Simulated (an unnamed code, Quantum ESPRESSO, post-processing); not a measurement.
# The basal face of Cd: relaxation and work function, part 2 of 2

Wanted: relaxation and work function of Cd(0001).

Quantum ESPRESSO 7.5; plane-wave DFT, PBE, GBRV ultrasoft pseudopotentials; geometry and cross-check by the unnamed code with PAW datasets.

So far. Step 2 (Relaxation with the unnamed code of (0001)): The relaxation lowers the energy by 5 meV an atom. Held were the atoms numbered 3 and 4; the forces quoted are those on the free ones.

### 3. SCF with pw.x of (0001), PBE

Both faces of the slab are alike, so a plain periodic cell serves and symmetry is kept.

Level of this step: plane-wave DFT, PBE, GBRV ultrasoft pseudopotentials (Quantum ESPRESSO 7.5).

File 0001.pbe.in:

```
&control
  prefix = '0001.pbe'
  outdir = './out'
  pseudo_dir = './pseudo'
  calculation = 'scf'
  tprnfor = .true.
/
&system
  ibrav = 0
  nat = 6
  ntyp = 1
  ecutwfc = 40
  ecutrho = 200
  occupations = 'smearing'
  smearing = 'mv'
  degauss = 0.02
/
&electrons
  conv_thr = 1e-07
  mixing_beta = 0.4
  electron_maxstep = 120
  mixing_mode = 'local-TF'
/
ATOMIC_SPECIES
  Cd  112.4140  cd_pbe_v1.uspp.F.UPF
CELL_PARAMETERS angstrom
  2.98000000001292 0.00000000000000 0.00000000000000
  1.49000000000646 2.58075570328881 0.00000000000000
  0.00000000000000 0.00000000000000 30.05070000000000
ATOMIC_POSITIONS crystal
  Cd  0.666666666667 0.666666666667 0.257341309353
  Cd  -0.000000000000 0.000000000000 0.354467647056
  Cd  0.666666666667 0.666666666667 0.453243352100
  Cd  0.000000000000 0.000000000000 0.546756647900
  Cd  0.666666666667 0.666666666667 0.645532353526
  Cd  -0.000000000000 0.000000000000 0.742658680562
K_POINTS automatic
  12 12 1 0 0 0
```

Run with:

```
$ OMP_NUM_THREADS=1 mpirun -n 4 pw.x -nk 4 -in 0001.pbe.in > 0001.pbe.out
```

The log of the run:

```text
Program PWSCF v.7.5 starts
[citation notice left out]

     Parallel version (MPI & OpenMP), running on       4 processor cores
     Number of MPI processes:                 4
     Threads/MPI process:                     1

     MPI processes distributed on     1 nodes
[...]
Current dimensions of program PWSCF are:
     Max number of different atomic species (ntypx) = 10
     Max number of k-points (npk) =  40000
     Max angular momentum in pseudopotentials (lmaxx) =  4
     Message from routine setup:
     using ibrav=0 with symmetry is DISCOURAGED, use correct ibrav instead

     K-points division:     npool     =       4
     Subspace diagonalization in iterative solution of the eigenvalue problem:
     a serial algorithm will be used

     G-vector sticks info
     --------------------
     sticks:   dense  smooth     PW     G-vecs:    dense   smooth      PW
     Sum         433     349    121                74607    53437    9753

     Using Slab Decomposition

     bravais-lattice index     =            0
     lattice parameter (alat)  =       5.6314  a.u.
     unit-cell volume          =    1559.6040 (a.u.)^3
     number of atoms/cell      =            6
     number of atomic types    =            1
     number of electrons       =        72.00
     number of Kohn-Sham states=           43
     kinetic-energy cutoff     =      40.0000  Ry
     charge density cutoff     =     200.0000  Ry
     scf convergence threshold =      1.0E-07
     mixing beta               =       0.4000
     number of iterations used =            8  local-TF  mixing
     Exchange-correlation= SLA  PW   PBE  PBE
                           (   1   4   3   4   0   0   0)

     celldm(1)=   5.631384  celldm(2)=   0.000000  celldm(3)=   0.000000
     celldm(4)=   0.000000  celldm(5)=   0.000000  celldm(6)=   0.000000

     crystal axes: (cart. coord. in units of alat)
               a(1) = (   1.000000   0.000000   0.000000 )
               a(2) = (   0.500000   0.866025   0.000000 )
               a(3) = (   0.000000   0.000000  10.084128 )

     reciprocal axes: (cart. coord. in units 2 pi/alat)
               b(1) = (  1.000000 -0.577350  0.000000 )
               b(2) = (  0.000000  1.154701  0.000000 )
               b(3) = (  0.000000  0.000000  0.099166 )

     PseudoPot. # 1 for Cd read from file:
     ./pseudo/cd_pbe_v1.uspp.F.UPF
     Pseudo is Ultrasoft + core correction, Zval = 12.0
     Generated by new atomic code, or converted to UPF format
     Using radial grid of  889 points,  6 beta functions with:
                l(1) =   0
                l(2) =   0
                l(3) =   1
                l(4) =   1
                l(5) =   2
                l(6) =   2
     Q(r) pseudized with  6 coefficients,  rinner =    1.000   1.000   1.000
                                                       1.000   1.000

     atomic species   valence    mass     pseudopotential
     Cd               12.00   112.41400     Cd( 1.00)

     12 Sym. Ops., with inversion, found ( 6 have fractional translation)

   Cartesian axes

     site n.     atom                  positions (alat units)
         1        Cd     tau(   1) = (   1.0000000   0.5773503   2.5950626  )
         2        Cd     tau(   2) = (   0.0000000   0.0000000   3.5744970  )
         3        Cd     tau(   3) = (   1.0000000   0.5773503   4.5705638  )
         4        Cd     tau(   4) = (   0.0000000   0.0000000   5.5135638  )
         5        Cd     tau(   5) = (   1.0000000   0.5773503   6.5096306  )
         6        Cd     tau(   6) = (   0.0000000   0.0000000   7.4890648  )

     number of k points=    19  Marzari-Vanderbilt smearing, width (Ry)=  0.0200
                       cart. coord. in units 2pi/alat
        k(    1) = (   0.0000000   0.0000000   0.0000000), wk =   0.0138889
        k(    2) = (   0.0000000   0.0962250   0.0000000), wk =   0.0833333
        k(    3) = (   0.0000000   0.1924501   0.0000000), wk =   0.0833333
        k(    4) = (   0.0000000   0.2886751   0.0000000), wk =   0.0833333
        k(    5) = (   0.0000000   0.3849002   0.0000000), wk =   0.0833333
        k(    6) = (   0.0000000   0.4811252   0.0000000), wk =   0.0833333
        k(    7) = (   0.0000000  -0.5773503   0.0000000), wk =   0.0416667
        k(    8) = (   0.0833333   0.1443376   0.0000000), wk =   0.0833333
        k(    9) = (   0.0833333   0.2405626   0.0000000), wk =   0.1666667
        k(   10) = (   0.0833333   0.3367877   0.0000000), wk =   0.1666667
[...]
k(   19) = (   0.3333333  -0.5773503   0.0000000), wk =   0.0277778

     Dense  grid:    74607 G-vectors     FFT dimensions: (  27,  27, 256)

     Smooth grid:    53437 G-vectors     FFT dimensions: (  24,  24, 240)

     Check: negative core charge=   -0.000001

     Initial potential from superposition of free atoms

     starting charge      68.9998, renormalised to      72.0000

     negative rho (up, down):  1.373E-01 0.000E+00
     Starting wfcs are   54 randomized atomic wfcs

     Self-consistent Calculation

     iteration #  1     ecut=    40.00 Ry     beta= 0.40
     Davidson diagonalization with overlap
     ethr =  1.00E-02,  avg # of iterations =  4.2

     negative rho (up, down):  1.328E-01 0.000E+00

     total energy              =    -688.40448139 Ry
     estimated scf accuracy    <       0.98886900 Ry

     iteration #  2     ecut=    40.00 Ry     beta= 0.40
[...]
negative rho (up, down):  1.390E-01 0.000E+00

[...]
total energy              =    -688.25349193 Ry
     estimated scf accuracy    <       0.39050467 Ry

     iteration #  3     ecut=    40.00 Ry     beta= 0.40
[...]
negative rho (up, down):  1.518E-01 0.000E+00

[...]
total energy              =    -688.33343438 Ry
     estimated scf accuracy    <       0.02053957 Ry

     iteration #  4     ecut=    40.00 Ry     beta= 0.40
[...]
negative rho (up, down):  1.723E-01 0.000E+00

[...]
total energy              =    -688.33370416 Ry
     estimated scf accuracy    <       0.00972392 Ry

     iteration #  5     ecut=    40.00 Ry     beta= 0.40
[...]
negative rho (up, down):  1.582E-01 0.000E+00

[...]
total energy              =    -688.33238835 Ry
     estimated scf accuracy    <       0.00766258 Ry

     iteration #  6     ecut=    40.00 Ry     beta= 0.40
[...]
negative rho (up, down):  1.471E-01 0.000E+00

[...]
total energy              =    -688.33248594 Ry
     estimated scf accuracy    <       0.00320937 Ry

     iteration #  7     ecut=    40.00 Ry     beta= 0.40
[...]
negative rho (up, down):  1.379E-01 0.000E+00

[...]
total energy              =    -688.33226969 Ry
     estimated scf accuracy    <       0.00141792 Ry

     iteration #  8     ecut=    40.00 Ry     beta= 0.40
[...]
negative rho (up, down):  1.387E-01 0.000E+00

[...]
total energy              =    -688.33252273 Ry
     estimated scf accuracy    <       0.00038336 Ry

     iteration #  9     ecut=    40.00 Ry     beta= 0.40
[...]
negative rho (up, down):  1.348E-01 0.000E+00

[...]
total energy              =    -688.33249354 Ry
     estimated scf accuracy    <       0.00012927 Ry

     iteration # 10     ecut=    40.00 Ry     beta= 0.40
[...]
negative rho (up, down):  1.340E-01 0.000E+00

[...]
total energy              =    -688.33250271 Ry
     estimated scf accuracy    <       0.00003215 Ry

     iteration # 11     ecut=    40.00 Ry     beta= 0.40
[...]
negative rho (up, down):  1.342E-01 0.000E+00

[...]
total energy              =    -688.33249764 Ry
     estimated scf accuracy    <       0.00001852 Ry

     iteration # 12     ecut=    40.00 Ry     beta= 0.40
[...]
negative rho (up, down):  1.341E-01 0.000E+00

[...]
total energy              =    -688.33249848 Ry
     estimated scf accuracy    <       0.00000243 Ry

     iteration # 13     ecut=    40.00 Ry     beta= 0.40
[...]
negative rho (up, down):  1.340E-01 0.000E+00

[...]
End of self-consistent calculation

          k = 0.0000 0.0000 0.0000 (  6703 PWs)   bands (ev):

    -4.9778  -4.8663  -4.8048  -4.7839  -4.6697  -4.6688  -4.3946  -4.3946
    -4.3706  -4.3706  -4.2725  -4.2725  -4.2718  -4.2718  -4.1545  -4.1545
    -4.1545  -4.1545  -3.8166  -3.8166  -3.7081  -3.7081  -3.6756  -3.6470
    -3.6470  -3.6307  -3.6307  -3.5193  -3.5193  -3.5190  -3.5190  -3.1508
    -2.6222  -1.6175  -0.5948   0.6880   2.4722   4.0740   5.7370   7.4856
     8.0467   8.9392   9.0581

          k = 0.0000 0.0962 0.0000 (  6679 PWs)   bands (ev):

    -4.9069  -4.7952  -4.7342  -4.7151  -4.6002  -4.5999  -4.4208  -4.3958
    -4.3320  -4.3094  -4.2988  -4.2973  -4.2106  -4.2099  -4.1802  -4.1801
    -4.0928  -4.0928  -3.8860  -3.8344  -3.8112  -3.7249  -3.7196  -3.7128
    -3.6589  -3.6376  -3.6148  -3.6043  -3.5261  -3.5255  -3.4865  -2.9728
    -2.4384  -1.4424  -0.4304   0.8208   2.7112   4.2688   5.9166   7.6457
     8.2057   9.1038   9.2180

          k = 0.0000 0.1925 0.0000 (  6692 PWs)   bands (ev):

    -4.7903  -4.6841  -4.6209  -4.6060  -4.4893  -4.4875  -4.4662  -4.4051
    -4.3270  -4.3140  -4.1952  -4.1922  -4.1578  -4.1397  -4.0487  -4.0389
    -4.0373  -3.9705  -3.9230  -3.9217  -3.9026  -3.8865  -3.8759  -3.7714
    -3.7675  -3.7507  -3.6896  -3.6554  -3.5450  -3.5435  -2.9955  -2.4655
    -1.9219  -0.9375   0.0496   1.2265   3.3904   4.8409   6.4443   8.1194
     8.6813   9.5915   9.6919

          k = 0.0000 0.2887 0.0000 (  6688 PWs)   bands (ev):

    -4.8488  -4.7500  -4.6811  -4.6692  -4.5451  -4.5449  -4.4247  -4.4176
    -4.2677  -4.2492  -4.1720  -4.1625  -4.0818  -4.0370  -3.9679  -3.9387
    -3.9245  -3.9181  -3.8993  -3.8877  -3.8795  -3.8023  -3.7932  -3.7912
    -3.7363  -3.6868  -3.6588  -3.6543  -3.5699  -3.5672  -2.0807  -1.5776
    -1.0514  -0.0967   0.8528   1.9408   4.4274   5.7534   7.2861   8.8828
     9.4665  10.3738  10.4507

          k = 0.0000 0.3849 0.0000 (  6650 PWs)   bands (ev):

    -4.9796  -4.8853  -4.8139  -4.8054  -4.6797  -4.6771  -4.5879  -4.5171
    -4.4086  -4.3396  -4.2130  -4.1637  -4.0552  -4.0100  -3.9080  -3.8654
    -3.8210  -3.7976  -3.7961  -3.7277  -3.7275  -3.7272  -3.6287  -3.6255
    -3.5997  -3.5971  -3.5151  -3.5142  -3.4051  -3.4050  -0.7505  -0.2802
     0.2138   1.1168   2.0182   3.0177   5.7354   6.9368   8.2040   8.3118
     8.6533   9.1535   9.6304

          k = 0.0000 0.4811 0.0000 (  6668 PWs)   bands (ev):

    -5.0832  -4.9910  -4.9191  -4.9106  -4.7866  -4.7809  -4.7165  -4.6245
    -4.5290  -4.4445  -4.2972  -4.2545  -4.0491  -3.9610  -3.8958  -3.8245
    -3.7867  -3.7436  -3.6780  -3.6659  -3.6264  -3.6163  -3.5770  -3.5707
    -3.4309  -3.4194  -3.3191  -3.3189  -3.2059  -3.2058   0.9524   1.3930
     1.8505   2.6789   3.5084   4.3449   5.7327   6.0867   6.5027   7.1500
     7.2189   8.1088   8.3404

[...]
the Fermi energy is     4.9521 ev

!    total energy              =    -688.33249972 Ry
     estimated scf accuracy    <       0.00000010 Ry
     smearing contrib. (-TS)   =      -0.00090029 Ry
     internal energy E=F+TS    =    -688.33159943 Ry

     The total energy is F=E-TS. E is the sum of the following terms:
     one-electron contribution =   -4164.42372607 Ry
     hartree contribution      =    2137.92098235 Ry
     xc contribution           =    -236.15396572 Ry
     ewald contribution        =    1574.32511001 Ry

     convergence has been achieved in  13 iterations

     negative rho (up, down):  1.340E-01 0.000E+00

     Forces acting on atoms (cartesian axes, Ry/au):

     atom    1 type  1   force =     0.00000000   -0.00000000   -0.00003599
     atom    2 type  1   force =     0.00000000    0.00000000   -0.00018144
     atom    3 type  1   force =     0.00000000   -0.00000000   -0.00514809
     atom    4 type  1   force =    -0.00000000   -0.00000000    0.00514809
     atom    5 type  1   force =     0.00000000    0.00000000    0.00018144
     atom    6 type  1   force =     0.00000000    0.00000000    0.00003599

     Total force =     0.007285     Total SCF correction =     0.001476
     SCF correction compared to forces is large: reduce conv_thr to get better values

[...]
=------------------------------------------------------------------------------=
   JOB DONE.
=------------------------------------------------------------------------------=
```

Numbers from this step:

| Quantity | Value |
| --- | --- |
| free energy | -9365.2408 eV |
| Fermi energy | 4.952 eV |

### 4. Electrostatic potential of (0001)

The vacuum level is read from the electrostatic potential (plot_num = 11), averaged over planes.

File 0001.pbe.pot.in:

```
&inputpp
  prefix = '0001.pbe'
  outdir = './out'
  filplot = '0001.pbe.pot.dat'
  plot_num = 11
/
```

Run with:

```
$ OMP_NUM_THREADS=1 mpirun -n 4 pp.x -in 0001.pbe.pot.in > 0001.pbe.pot.out
```

The log of the run:

```text
[banner, memory and clock lines left out]
Program POST-PROC v.7.5 starts

          URL

     ./out/0001.pbe.save/

     IMPORTANT: XC functional enforced from input :
     Exchange-correlation= PBE
                           (   1   4   3   4   0   0   0)
     Any further DFT definition will be discarded
     Please, verify this is what you really want

     Check: negative core charge=   -0.000001

     negative rho (up, down):  1.340E-01 0.000E+00

     Calling punch_plot, plot_num =  11
     Writing data to file  0001.pbe.pot.dat
     Message from routine chdens:
     namelist plot not found or invalid, exiting
```

This step gave:

| Property | Result |
| --- | --- |
| work function of the upper face | 3.786 eV |
| slope of the potential above | 7.15e-4 eV/Å |
| upper vacuum line continued to the top atoms, over the Fermi level | 3.782 eV |
| work function of the lower face | 3.786 eV |
| slope of the potential below | -4.53e-4 eV/Å |
| lower vacuum line continued to the bottom atoms, over the Fermi level | 3.784 eV |

The potential energy, planar mean oscillates, so the rows of the table below give means over windows of 2.93 Å about each position, cut where the curve ends. Its maxima inside the range that stand out by 2 % of the span (Å: eV): 9.2: 1.48, 12.1: 1.58, 15.0: 1.05, 18.0: 1.58, 20.9: 1.48. Its minima: 7.7: -14.0, 10.7: -14.1, 13.6: -14.3, 16.4: -14.3, 19.4: -14.1, 22.3: -14.0.

Electrostatic potential energy of an electron; zero at the Fermi level. Potential energy, planar mean against z; means over each step:

```tsv
z (Å)	potential energy, planar mean (eV)
1.47	3.79
4.40	3.72
7.33	-5.10
10.26	-5.57
13.19	-5.61
16.12	-5.78
19.05	-5.54
21.98	-5.47
24.91	3.37
27.84	3.79
```

### 5. SCF with pw.x of (0001), LDA

The same atoms under a second functional.

Level of this step: plane-wave DFT, LDA, GBRV ultrasoft pseudopotentials (Quantum ESPRESSO 7.5).

0001.lda.in, as its differences from the input of step 3:

```diff
@@ -1,3 +1,3 @@
 &control
-  prefix = '0001.pbe'
+  prefix = '0001.lda'
   outdir = './out'
@@ -24,3 +24,3 @@
 ATOMIC_SPECIES
-  Cd  112.4140  cd_pbe_v1.uspp.F.UPF
+  Cd  112.4140  cd_lda_v1.uspp.F.UPF
 CELL_PARAMETERS angstrom
```

Run with:

```
$ OMP_NUM_THREADS=1 mpirun -n 4 pw.x -nk 4 -in 0001.lda.in > 0001.lda.out
```

The log of the run:

```text
[banner, memory and clock lines left out]
Program PWSCF v.7.5 starts
[...]
Message from routine setup:
[...]
number of electrons       =        72.00
     number of Kohn-Sham states=           43
     kinetic-energy cutoff     =      40.0000  Ry
     charge density cutoff     =     200.0000  Ry
[...]
number of k points=    19  Marzari-Vanderbilt smearing, width (Ry)=  0.0200
[...]
Dense  grid:    74607 G-vectors     FFT dimensions: (  27,  27, 256)
[...]
negative rho (up, down):  1.256E-01 0.000E+00
     Starting wfcs are   54 randomized atomic wfcs
[...]
negative rho (up, down):  1.215E-01 0.000E+00
[...]
estimated scf accuracy    <       1.05477499 Ry
[...]
negative rho (up, down):  1.285E-01 0.000E+00
[...]
estimated scf accuracy    <       0.40596975 Ry
[...]
negative rho (up, down):  1.407E-01 0.000E+00
[...]
estimated scf accuracy    <       0.01883895 Ry
[...]
negative rho (up, down):  1.612E-01 0.000E+00
[...]
estimated scf accuracy    <       0.00930538 Ry
[...]
negative rho (up, down):  1.435E-01 0.000E+00
[...]
estimated scf accuracy    <       0.00847779 Ry
[...]
negative rho (up, down):  1.349E-01 0.000E+00
[...]
estimated scf accuracy    <       0.00525598 Ry
[...]
negative rho (up, down):  1.284E-01 0.000E+00
[...]
estimated scf accuracy    <       0.00094262 Ry
[...]
negative rho (up, down):  1.277E-01 0.000E+00
[...]
estimated scf accuracy    <       0.00027381 Ry
[...]
negative rho (up, down):  1.230E-01 0.000E+00
[...]
estimated scf accuracy    <       0.00014736 Ry
[...]
negative rho (up, down):  1.222E-01 0.000E+00
[...]
estimated scf accuracy    <       0.00004655 Ry
[...]
negative rho (up, down):  1.225E-01 0.000E+00
[...]
estimated scf accuracy    <       0.00002284 Ry
[...]
negative rho (up, down):  1.224E-01 0.000E+00
[...]
estimated scf accuracy    <       0.00000087 Ry
[...]
negative rho (up, down):  1.224E-01 0.000E+00
[...]
estimated scf accuracy    <       0.00000016 Ry
[...]
negative rho (up, down):  1.223E-01 0.000E+00
[...]
estimated scf accuracy    <       0.00000021 Ry
[...]
negative rho (up, down):  1.223E-01 0.000E+00
[...]
the Fermi energy is     4.5510 ev
!    total energy              =    -687.07597389 Ry
     estimated scf accuracy    <       0.00000001 Ry
     smearing contrib. (-TS)   =      -0.00089960 Ry
     internal energy E=F+TS    =    -687.07507429 Ry
[...]
one-electron contribution =   -4165.22633220 Ry
     hartree contribution      =    2137.40386757 Ry
     xc contribution           =    -233.57771966 Ry
     ewald contribution        =    1574.32511001 Ry
     convergence has been achieved in  15 iterations
     negative rho (up, down):  1.223E-01 0.000E+00
[...]
Total force =     0.013200     Total SCF correction =     0.000120
[...]
```

Read from the output:

- free energy: -9348.1449 eV
- Fermi energy: 4.551 eV

### 6. Electrostatic potential of (0001)

File 0001.lda.pot.in:

```
&inputpp
  prefix = '0001.lda'
  outdir = './out'
  filplot = '0001.lda.pot.dat'
  plot_num = 11
/
```

Run with:

```
$ OMP_NUM_THREADS=1 mpirun -n 4 pp.x -in 0001.lda.pot.in > 0001.lda.pot.out
```

Numbers from this step:

| Item | Value |
| --- | --- |
| work function of the upper face | 4.135 eV |
| slope of the potential above | 5.01e-4 eV/Å |
| upper vacuum line continued to the top atoms, over the Fermi level | 4.132 eV |
| work function of the lower face | 4.135 eV |
| slope of the potential below | -3.13e-4 eV/Å |
| lower vacuum line continued to the bottom atoms, over the Fermi level | 4.133 eV |

On (0001) the work function under LDA lies +0.35 eV from PBE's.

### 7. The series side by side

All levels:

```tsv
level	work function (eV)	unnamed code, PBE (eV)
(0001), PBE	3.786	3.788
(0001), LDA	4.135	-
```

### 8. The arithmetic

For (0001) under PBE, on the run's own zero: φ = 8.738 − (4.952) = 3.786 eV.

### 9. Outcome

```json
{"work function of (0001), PBE": "3.79 eV", "work function of (0001), LDA": "4.13 eV"}
```

**Reading.** Under PBE the work function is 3.79 eV on (0001). LDA lies +0.35 eV from PBE on the same atoms. The top two spacings change by +3.9 and +5.6 % on (0001). The unnamed code, with Fermi-Dirac smearing and its own datasets, agrees within 0.00 eV under PBE. The slabs are thin and unreconstructed, at the tabulated lattice constant; thickness and mesh leave some 0.05 to 0.1 eV open.

Comparison with the measured values:

| quantity | measured | (0001), PBE |
| --- | --- | --- |
| work function, loosely compared (polycrystalline sample, no single face) (eV) | 4.08 | 3.79 (-0.29 eV) |

Measured values from arxiv:1902.07811 (2019).

Verdict: The work function, set beside that of the polycrystal, is off by -0.29 eV. A polycrystal averages over faces, so this is a loose comparison.

[Logs are printed without paths, hosts, clocks, repeated set-up lines and the standing remarks that a program may print on its own settings, such as how far it seeks lower states.]

[Hosts, paths, dates, database ids (printed as entryN), source tags and the programs' standing remarks are cut or masked in the printed files.]

[Maps of the electrostatic potential energy from the unnamed code leave out the sawtooth potential of an applied field or a dipole correction, so their vacuum need not be flat; planar profiles and work functions include it.]
